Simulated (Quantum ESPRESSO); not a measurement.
# The valence band of MnSb as photoemission sees it, part 13 of 19

What would valence photoemission of MnSb look like, and what sets its shape?

Quantum ESPRESSO 7.5; DFT, PBE, plane waves, ultrasoft GBRV pseudopotentials, scalar-relativistic (the session's first sound run).

So far. Step 6 (With spin–orbit coupling: self-consistent run): The run ends at a pressure of -2.07 GPa. Step 11 (Antiparallel moments: bands): Of the bands kept, 6 cross the Fermi level on this path, both spins counted.

The database entry behind the starting cell differs from later determinations by our own check (a about 0.5 % long), so it need not match the best structure at ambient conditions.

### 15. With LDA: bands

Level of this step: DFT, LDA, plane waves, ultrasoft GBRV pseudopotentials, scalar-relativistic (Quantum ESPRESSO).

The bands are solved at chosen points on the fixed potential.

Contents of bands.in:

```
&control
  calculation = 'bands'
  prefix = 'pes'
  outdir = './tmp'
  pseudo_dir = './pp'
  verbosity = 'high'
/
&system
  ibrav = 0
  nat = 4
  ntyp = 2
  ecutwfc = 40.0
  ecutrho = 200.0
  occupations = 'smearing'
  nbnd = 44
  smearing = 'fd'
  degauss = 0.00367
  nspin = 2
  starting_magnetization(2) = 0.267
/
&electrons
  conv_thr = 2.4e-08
  mixing_beta = 0.3
  electron_maxstep = 120
  diago_full_acc = .true.
/
ATOMIC_SPECIES
Sb 121.7600 sb_lda_v1.4.uspp.F.UPF
Mn 54.9380 mn_lda_v1.5.uspp.F.UPF
CELL_PARAMETERS angstrom
 4.150000000 0.000000000 0.000000000
 -2.075000000 3.594005426 0.000000000
 0.000000000 0.000000000 5.780000000
ATOMIC_POSITIONS crystal
Sb 0.666666667 0.333333333 0.750000000
Sb 0.333333333 0.666666667 0.250000000
Mn 0.000000000 0.000000000 0.500000000
Mn 0.000000000 0.000000000 0.000000000
K_POINTS crystal
93
 0.00000000 0.00000000 0.00000000 1
 0.05000000 0.00000000 0.00000000 1
 0.10000000 0.00000000 0.00000000 1
 0.15000000 0.00000000 0.00000000 1
 0.20000000 0.00000000 0.00000000 1
 0.25000000 0.00000000 0.00000000 1
 ! [... 85 more points ...]
 0.33333300 0.33333300 0.05000000 1
 0.33333300 0.33333300 0.00000000 1
```

The run is started by

```bash
OMP_NUM_THREADS=1 mpirun -n 4 pw.x -nk 4 -in bands.in > bands.out
```

The log of the run:

```text
[banner, memory and clock lines left out]
Program PWSCF v.7.5 starts

          URL

     Atomic positions and unit cell read from directory:
     ./tmp/pes.save/

     Message from routine setup:
     using ibrav=0 with symmetry is DISCOURAGED, use correct ibrav instead

     G-vector sticks info

     bravais-lattice index     =            0
     lattice parameter (alat)  =       7.8424  a.u.
     unit-cell volume          =     581.7699 (a.u.)^3
     number of atoms/cell      =            4
     number of atomic types    =            2
     number of electrons       =        60.00
     number of Kohn-Sham states=           44
     kinetic-energy cutoff     =      40.0000  Ry
     charge density cutoff     =     200.0000  Ry
     Exchange-correlation=  SLA  PZ   NOGX NOGC
                           (   1   1   0   0   0   0   0)

     celldm(1)=   7.842363  celldm(2)=   0.000000  celldm(3)=   0.000000
     celldm(4)=   0.000000  celldm(5)=   0.000000  celldm(6)=   0.000000

     crystal axes: (cart. coord. in units of alat)
               a(1) = (   1.000000   0.000000   0.000000 )
               a(2) = (  -0.500000   0.866025   0.000000 )
               a(3) = (   0.000000   0.000000   1.392771 )

     reciprocal axes: (cart. coord. in units 2 pi/alat)
               b(1) = (  1.000000  0.577350 -0.000000 )
               b(2) = (  0.000000  1.154701  0.000000 )
               b(3) = (  0.000000 -0.000000  0.717993 )

     PseudoPot. # 1 for Sb read from file:
     ./pp/sb_lda_v1.4.uspp.F.UPF
     Pseudo is Ultrasoft + core correction, Zval = 15.0
     Generated by new atomic code, or converted to UPF format
     Using radial grid of  891 points,  6 beta functions with:
                l(1) =   0
                l(2) =   0
                l(3) =   1
                l(4) =   1
                l(5) =   2
                l(6) =   2
     Q(r) pseudized with  8 coefficients,  rinner =    1.350   1.350   1.350
                                                       1.350   1.350

     PseudoPot. # 2 for Mn read from file:
     ./pp/mn_lda_v1.5.uspp.F.UPF
     Pseudo is Ultrasoft + core correction, Zval = 15.0
     Generated by new atomic code, or converted to UPF format
     Using radial grid of  859 points,  6 beta functions with:
                l(1) =   0
                l(2) =   0
                l(3) =   1
                l(4) =   1
                l(5) =   2
                l(6) =   2
     Q(r) pseudized with  8 coefficients,  rinner =    0.950   0.950   0.950
                                                       0.950   0.950

     atomic species   valence    mass     pseudopotential
     Sb               15.00   121.76000     Sb( 1.00)
     Mn               15.00    54.93800     Mn( 1.00)

     Starting magnetic structure
     atomic species   magnetization
     Sb              0.000
     Mn              0.267

     24 Sym. Ops., with inversion, found (12 have fractional translation)

                                    s                        frac. trans.

      isym =  1     identity

 cryst.   s( 1) = (     1          0          0      )
                  (     0          1          0      )
                  (     0          0          1      )

 cart.    s( 1) = (  1.0000000  0.0000000  0.0000000 )
                  (  0.0000000  1.0000000  0.0000000 )
                  (  0.0000000  0.0000000  1.0000000 )

      isym =  2     180 deg rotation - cart. axis [0,0,1]

 cryst.   s( 2) = (    -1          0          0      )    f =(  0.0000000 )
                  (     0         -1          0      )       (  0.0000000 )
                  (     0          0          1      )       (  0.5000000 )

 cart.    s( 2) = ( -1.0000000 -0.0000000  0.0000000 )    f =(  0.0000000 )
                  (  0.0000000 -1.0000000  0.0000000 )       (  0.0000000 )
                  (  0.0000000  0.0000000  1.0000000 )       (  0.6963855 )

      isym =  3     180 deg rotation - cart. axis [0,1,0]

 cryst.   s( 3) = (    -1          0          0      )    f =( -0.0000000 )
                  (     1          1          0      )       (  0.0000000 )
                  (     0          0         -1      )       (  0.5000000 )

 cart.    s( 3) = ( -1.0000000  0.0000000  0.0000000 )    f =( -0.0000000 )
                  (  0.0000000  1.0000000  0.0000000 )       (  0.0000000 )
                  (  0.0000000  0.0000000 -1.0000000 )       (  0.6963855 )

      isym =  4     180 deg rotation - cart. axis [1,0,0]

 cryst.   s( 4) = (     1          0          0      )
                  (    -1         -1          0      )
                  (     0          0         -1      )

 cart.    s( 4) = (  1.0000000 -0.0000000  0.0000000 )
                  (  0.0000000 -1.0000000  0.0000000 )
                  (  0.0000000  0.0000000 -1.0000000 )

      isym =  5      60 deg rotation - cryst. axis [0,0,1]

 cryst.   s( 5) = (     1          1          0      )    f =( -0.0000000 )
                  (    -1          0          0      )       (  0.0000000 )
                  (     0          0          1      )       (  0.5000000 )

 cart.    s( 5) = (  0.5000000 -0.8660254  0.0000000 )    f =( -0.0000000 )
                  (  0.8660254  0.5000000  0.0000000 )       (  0.0000000 )
                  (  0.0000000  0.0000000  1.0000000 )       (  0.6963855 )

      isym =  6      60 deg rotation - cryst. axis [0,0,-1]

 cryst.   s( 6) = (     0         -1          0      )    f =( -0.0000000 )
                  (     1          1          0      )       (  0.0000000 )
                  (     0          0          1      )       (  0.5000000 )

 cart.    s( 6) = (  0.5000000  0.8660254  0.0000000 )    f =( -0.0000000 )
                  ( -0.8660254  0.5000000  0.0000000 )       (  0.0000000 )
                  (  0.0000000  0.0000000  1.0000000 )       (  0.6963855 )

      isym =  7     120 deg rotation - cryst. axis [0,0,1]

 cryst.   s( 7) = (     0          1          0      )
                  (    -1         -1          0      )
                  (     0          0          1      )

 cart.    s( 7) = ( -0.5000000 -0.8660254  0.0000000 )
                  (  0.8660254 -0.5000000  0.0000000 )
                  (  0.0000000  0.0000000  1.0000000 )

      isym =  8     120 deg rotation - cryst. axis [0,0,-1]

 cryst.   s( 8) = (    -1         -1          0      )
                  (     1          0          0      )
                  (     0          0          1      )

 cart.    s( 8) = ( -0.5000000  0.8660254  0.0000000 )
                  ( -0.8660254 -0.5000000  0.0000000 )
                  (  0.0000000  0.0000000  1.0000000 )

      isym =  9     180 deg rotation - cryst. axis [1,-1,0]

[...]
k(   87) = (   0.3333330   0.3333330   0.3000000), wk =   0.0107527
        k(   88) = (   0.3333330   0.3333330   0.2500000), wk =   0.0107527
        k(   89) = (   0.3333330   0.3333330   0.2000000), wk =   0.0107527
        k(   90) = (   0.3333330   0.3333330   0.1500000), wk =   0.0107527
        k(   91) = (   0.3333330   0.3333330   0.1000000), wk =   0.0107527
        k(   92) = (   0.3333330   0.3333330   0.0500000), wk =   0.0107527
        k(   93) = (   0.3333330   0.3333330   0.0000000), wk =   0.0107527

     Dense  grid:    27823 G-vectors     FFT dimensions: (  36,  36,  50)

     Smooth grid:    19843 G-vectors     FFT dimensions: (  32,  32,  48)

     Dynamical RAM for                 wfc:       1.67 MB

     Dynamical RAM for     wfc (w. buffer):       1.67 MB

     Dynamical RAM for           str. fact:       0.85 MB

     Dynamical RAM for           local pot:       0.00 MB

     Dynamical RAM for          nlocal pot:       2.73 MB

     Dynamical RAM for                qrad:       2.27 MB

     Dynamical RAM for          rho,v,vnew:       5.51 MB

     Dynamical RAM for           G-vectors:       1.74 MB

     Dynamical RAM for          h,s,v(r/c):       0.35 MB

     Dynamical RAM for          <psi|beta>:       0.05 MB

     Dynamical RAM for                 psi:       3.34 MB

     Dynamical RAM for                hpsi:       3.34 MB

     Dynamical RAM for                spsi:       3.34 MB

     Dynamical RAM for      wfcinit/wfcrot:       3.38 MB

     Dynamical RAM for           addusdens:      20.69 MB

     Check: negative core charge=   -0.000033
     Generating pointlists ...
     new r_m :   0.2781 (alat units)  2.1811 (a.u.) for type    1
     new r_m :   0.2781 (alat units)  2.1811 (a.u.) for type    2

     The potential is recalculated from file :
     ./tmp/pes.save/charge-density

     Starting wfcs are   44 randomized atomic wfcs

     Band Structure Calculation
     Davidson diagonalization with overlap

     Computing kpt #:     1  of    47 on this pool

     Computing kpt #:     2  of    47 on this pool

     Computing kpt #:     3  of    47 on this pool

     Computing kpt #:     4  of    47 on this pool

     Computing kpt #:     5  of    47 on this pool

     Computing kpt #:     6  of    47 on this pool

     Computing kpt #:     7  of    47 on this pool

     Computing kpt #:     8  of    47 on this pool

     Computing kpt #:     9  of    47 on this pool

     Computing kpt #:    10  of    47 on this pool

     Computing kpt #:    11  of    47 on this pool

     Computing kpt #:    12  of    47 on this pool

     Computing kpt #:    13  of    47 on this pool

     Computing kpt #:    14  of    47 on this pool

     Computing kpt #:    15  of    47 on this pool

     Computing kpt #:    16  of    47 on this pool

[...]
Computing kpt #:    40  of    47 on this pool

     Computing kpt #:    41  of    47 on this pool

     Computing kpt #:    42  of    47 on this pool

     Computing kpt #:    43  of    47 on this pool

     Computing kpt #:    44  of    47 on this pool

     Computing kpt #:    45  of    47 on this pool

     Computing kpt #:    46  of    47 on this pool

     Computing kpt #:    47  of    47 on this pool

     ethr =  4.00E-11,  avg # of iterations = 33.6

     End of band structure calculation

 ------ SPIN UP ------------

          k = 0.0000 0.0000 0.0000 (  2499 PWs)   bands (ev):

   -68.4766 -68.4694 -37.6639 -37.6639 -37.6561 -37.6561 -37.4665 -37.3839
   -16.9633 -16.9633 -16.9420 -16.9404 -16.9404 -16.9402 -16.9303 -16.9303
   -16.9290 -16.9290   0.1632   3.0669   6.2093   7.9787   7.9787   8.6597
     9.0706   9.0706   9.3453   9.3453  10.0774  10.0774  11.3882  12.2063
    12.2063  14.0267  14.0267  14.2572  14.7574  15.9944  17.4565  17.4565
    19.1424  19.1424  19.9535  20.7088

          k = 0.0500 0.0289 0.0000 (  2491 PWs)   bands (ev):

   -68.4766 -68.4694 -37.6639 -37.6639 -37.6561 -37.6561 -37.4665 -37.3839
   -16.9634 -16.9632 -16.9420 -16.9406 -16.9403 -16.9402 -16.9302 -16.9301
   -16.9290 -16.9288   0.1893   3.0673   6.2406   7.9809   7.9861   8.6527
     9.0531   9.0608   9.3275   9.3517  10.0728  10.0772  11.3812  11.9663
    12.1217  13.7615  14.0755  14.2567  15.1196  16.1992  17.3768  17.5391
    18.8449  18.9993  19.6521  20.8748

          k = 0.1000 0.0577 0.0000 (  2479 PWs)   bands (ev):

   -68.4766 -68.4694 -37.6640 -37.6639 -37.6562 -37.6561 -37.4665 -37.3839
   -16.9635 -16.9628 -16.9419 -16.9413 -16.9403 -16.9402 -16.9298 -16.9296
   -16.9288 -16.9283   0.2673   3.0676   6.3339   7.9862   8.0077   8.6261
     9.0006   9.0341   9.2764   9.3702  10.0604  10.0768  11.3596  11.4243
    11.9006  13.3601  14.1927  14.2418  15.6479  16.6872  17.3125  17.7817
    18.2351  18.6698  19.1504  21.2194

          k = 0.1500 0.0866 0.0000 (  2481 PWs)   bands (ev):

   -68.4766 -68.4694 -37.6642 -37.6639 -37.6563 -37.6562 -37.4665 -37.3839
[...]
18.1697  18.2833  18.7454  21.2063

          k = 0.2000 0.1155 0.0000 (  2480 PWs)   bands (ev):

[...]
18.4538  18.6828  18.9982  21.2434

          k = 0.2500 0.1443 0.0000 (  2494 PWs)   bands (ev):

[...]
18.8258  19.2992  20.0206  21.3517

          k = 0.3000 0.1732 0.0000 (  2482 PWs)   bands (ev):

[...]
19.4982  19.9984  21.0669  21.5384

          k = 0.3500 0.2021 0.0000 (  2478 PWs)   bands (ev):

[...]
20.3071  20.7602  21.8013  21.9895

          k = 0.4000 0.2309 0.0000 (  2478 PWs)   bands (ev):

[...]
21.1609  21.5560  22.1254  22.6376

          k = 0.4500 0.2598 0.0000 (  2474 PWs)   bands (ev):

[...]
21.9447  22.3101  22.4604  22.9707

          k = 0.5000 0.2887 0.0000 (  2478 PWs)   bands (ev):

[...]
22.3320  22.6377  22.7092  23.0618

          k = 0.4833 0.3175 0.0000 (  2480 PWs)   bands (ev):

[...]
22.2857  22.4196  22.6412  23.3104

          k = 0.4667 0.3464 0.0000 (  2486 PWs)   bands (ev):

[...]
21.9943  22.1488  22.6500  23.5900

          k = 0.4500 0.3753 0.0000 (  2480 PWs)   bands (ev):

[...]
21.5600  21.9309  22.6598  23.7296

          k = 0.4333 0.4041 0.0000 (  2486 PWs)   bands (ev):

[...]
21.1333  21.6506  22.6618  23.5834

          k = 0.4167 0.4330 0.0000 (  2490 PWs)   bands (ev):

[...]
20.7214  21.3307  22.6419  23.3195

[...]
17.4136  17.4136  18.7233  18.7513

          k = 0.0000 0.0000 0.3590 (  2422 PWs)   bands (ev):

[...]
17.3092  17.3092  18.7041  18.7041

          k = 0.0500 0.0289 0.3590 (  2450 PWs)   bands (ev):

[...]
17.4103  17.4103  19.0035  19.0035

          k = 0.1000 0.0577 0.3590 (  2460 PWs)   bands (ev):

[...]
17.6947  17.6947  19.6460  19.6460

          k = 0.1500 0.0866 0.3590 (  2464 PWs)   bands (ev):

[...]
18.1199  18.1199  20.3213  20.3213

          k = 0.2000 0.1155 0.3590 (  2482 PWs)   bands (ev):

[...]
18.6415  18.6415  20.5714  20.5714

          k = 0.2500 0.1443 0.3590 (  2490 PWs)   bands (ev):

[...]
19.2176  19.2176  20.3960  20.3960

          k = 0.3000 0.1732 0.3590 (  2490 PWs)   bands (ev):

[...]
-16.9569 -16.9569 -16.9531 -16.9531 -16.9367 -16.9367 -16.9279 -16.9279
   -16.9238 -16.9238   1.8640   1.8640   7.1583   7.1583   8.6004   8.6004
     8.9883   8.9883   9.3832   9.3832   9.4882   9.4882  10.5190  10.5190
    12.3621  12.3621  12.4674  12.4674  15.7114  15.7114  19.0101  19.0101
    19.8007  19.8007  20.6468  20.6468

          k = 0.3500 0.2021 0.3590 (  2494 PWs)   bands (ev):

   -68.4730 -68.4730 -37.6610 -37.6610 -37.6602 -37.6602 -37.4252 -37.4252
   -16.9574 -16.9574 -16.9530 -16.9530 -16.9362 -16.9362 -16.9277 -16.9277
   -16.9228 -16.9228   2.0531   2.0531   6.8661   6.8661   8.5961   8.5961
     8.9447   8.9447   9.4214   9.4214   9.5140   9.5140  10.2331  10.2331
[... further rows ...]
```

The job ended after 54 s (4 MPI ranks of Arm Neoverse V2, shared host).

Electronic bands along the path, in eV, zero at the Fermi level; # counts the bands kept:

```csv
point,up #14,up #15,up #16,up #17,down #7,down #8,down #9,down #10
Γ,0.47,0.47,2.29,2.29,-0.15,-0.15,0.24,0.24
halfway,-0.81,-0.58,0.39,1.97,-1.19,-0.83,-0.76,0.46
M,-1.68,-1.67,-0.77,0.81,-2.04,-2.00,-1.05,0.40
halfway,-1.68,-1.57,-0.27,0.48,-2.23,-1.90,-0.40,0.49
K,-1.66,-0.62,-0.62,0.19,-2.26,-1.85,-0.19,0.52
halfway,-1.25,-0.63,1.26,1.36,-1.47,-1.04,-0.54,0.53
Γ,0.47,0.47,2.29,2.29,-0.15,-0.15,0.24,0.24
halfway,0.95,0.95,1.08,2.18,-0.67,-0.67,-0.01,-0.01
A,-0.61,1.73,1.73,1.73,-1.59,-1.59,0.36,0.36
halfway,-0.89,0.58,0.58,0.83,-1.32,-1.32,0.14,0.14
L,-1.98,0.19,0.19,1.17,-1.51,-1.51,0.25,0.25
halfway,-1.89,-0.91,-0.91,2.41,-1.27,-1.27,0.33,0.33
H,-1.59,-1.50,-1.50,2.98,-1.23,-1.23,0.42,0.42
halfway,-0.86,-0.51,-0.51,1.48,-1.25,-1.25,0.22,0.22
A,-0.61,1.73,1.73,1.73,-1.59,-1.59,0.36,0.36
jump to L,-1.98,0.19,0.19,1.17,-1.51,-1.51,0.25,0.25
halfway,-1.75,-1.00,-0.13,1.59,-1.98,-1.42,-0.62,0.49
M,-1.68,-1.67,-0.77,0.81,-2.04,-2.00,-1.05,0.40
jump to H,-1.59,-1.50,-1.50,2.98,-1.23,-1.23,0.42,0.42
halfway,-1.71,-1.18,-1.18,1.50,-1.63,-1.63,-0.01,0.53
K,-1.66,-0.62,-0.62,0.19,-2.26,-1.85,-0.19,0.52
```

Of the bands kept, 5 cross the Fermi level on this path, both spins counted.

(Part 13 of 19 ends here.)

[Logs are printed without paths, hosts, clocks, repeated set-up lines and the standing remarks that a program may print on its own settings, such as how far it seeks lower states.]

[Hosts, paths, dates, database ids (printed as entryN), source tags and the programs' standing remarks are cut or masked in the printed files.]

[Maps of the electrostatic potential energy from the unnamed code leave out the sawtooth potential of an applied field or a dipole correction, so their vacuum need not be flat; work functions include it.]

[Peak lists hold at most the 14 tallest peaks of each spectrum; further lines can be left out.]
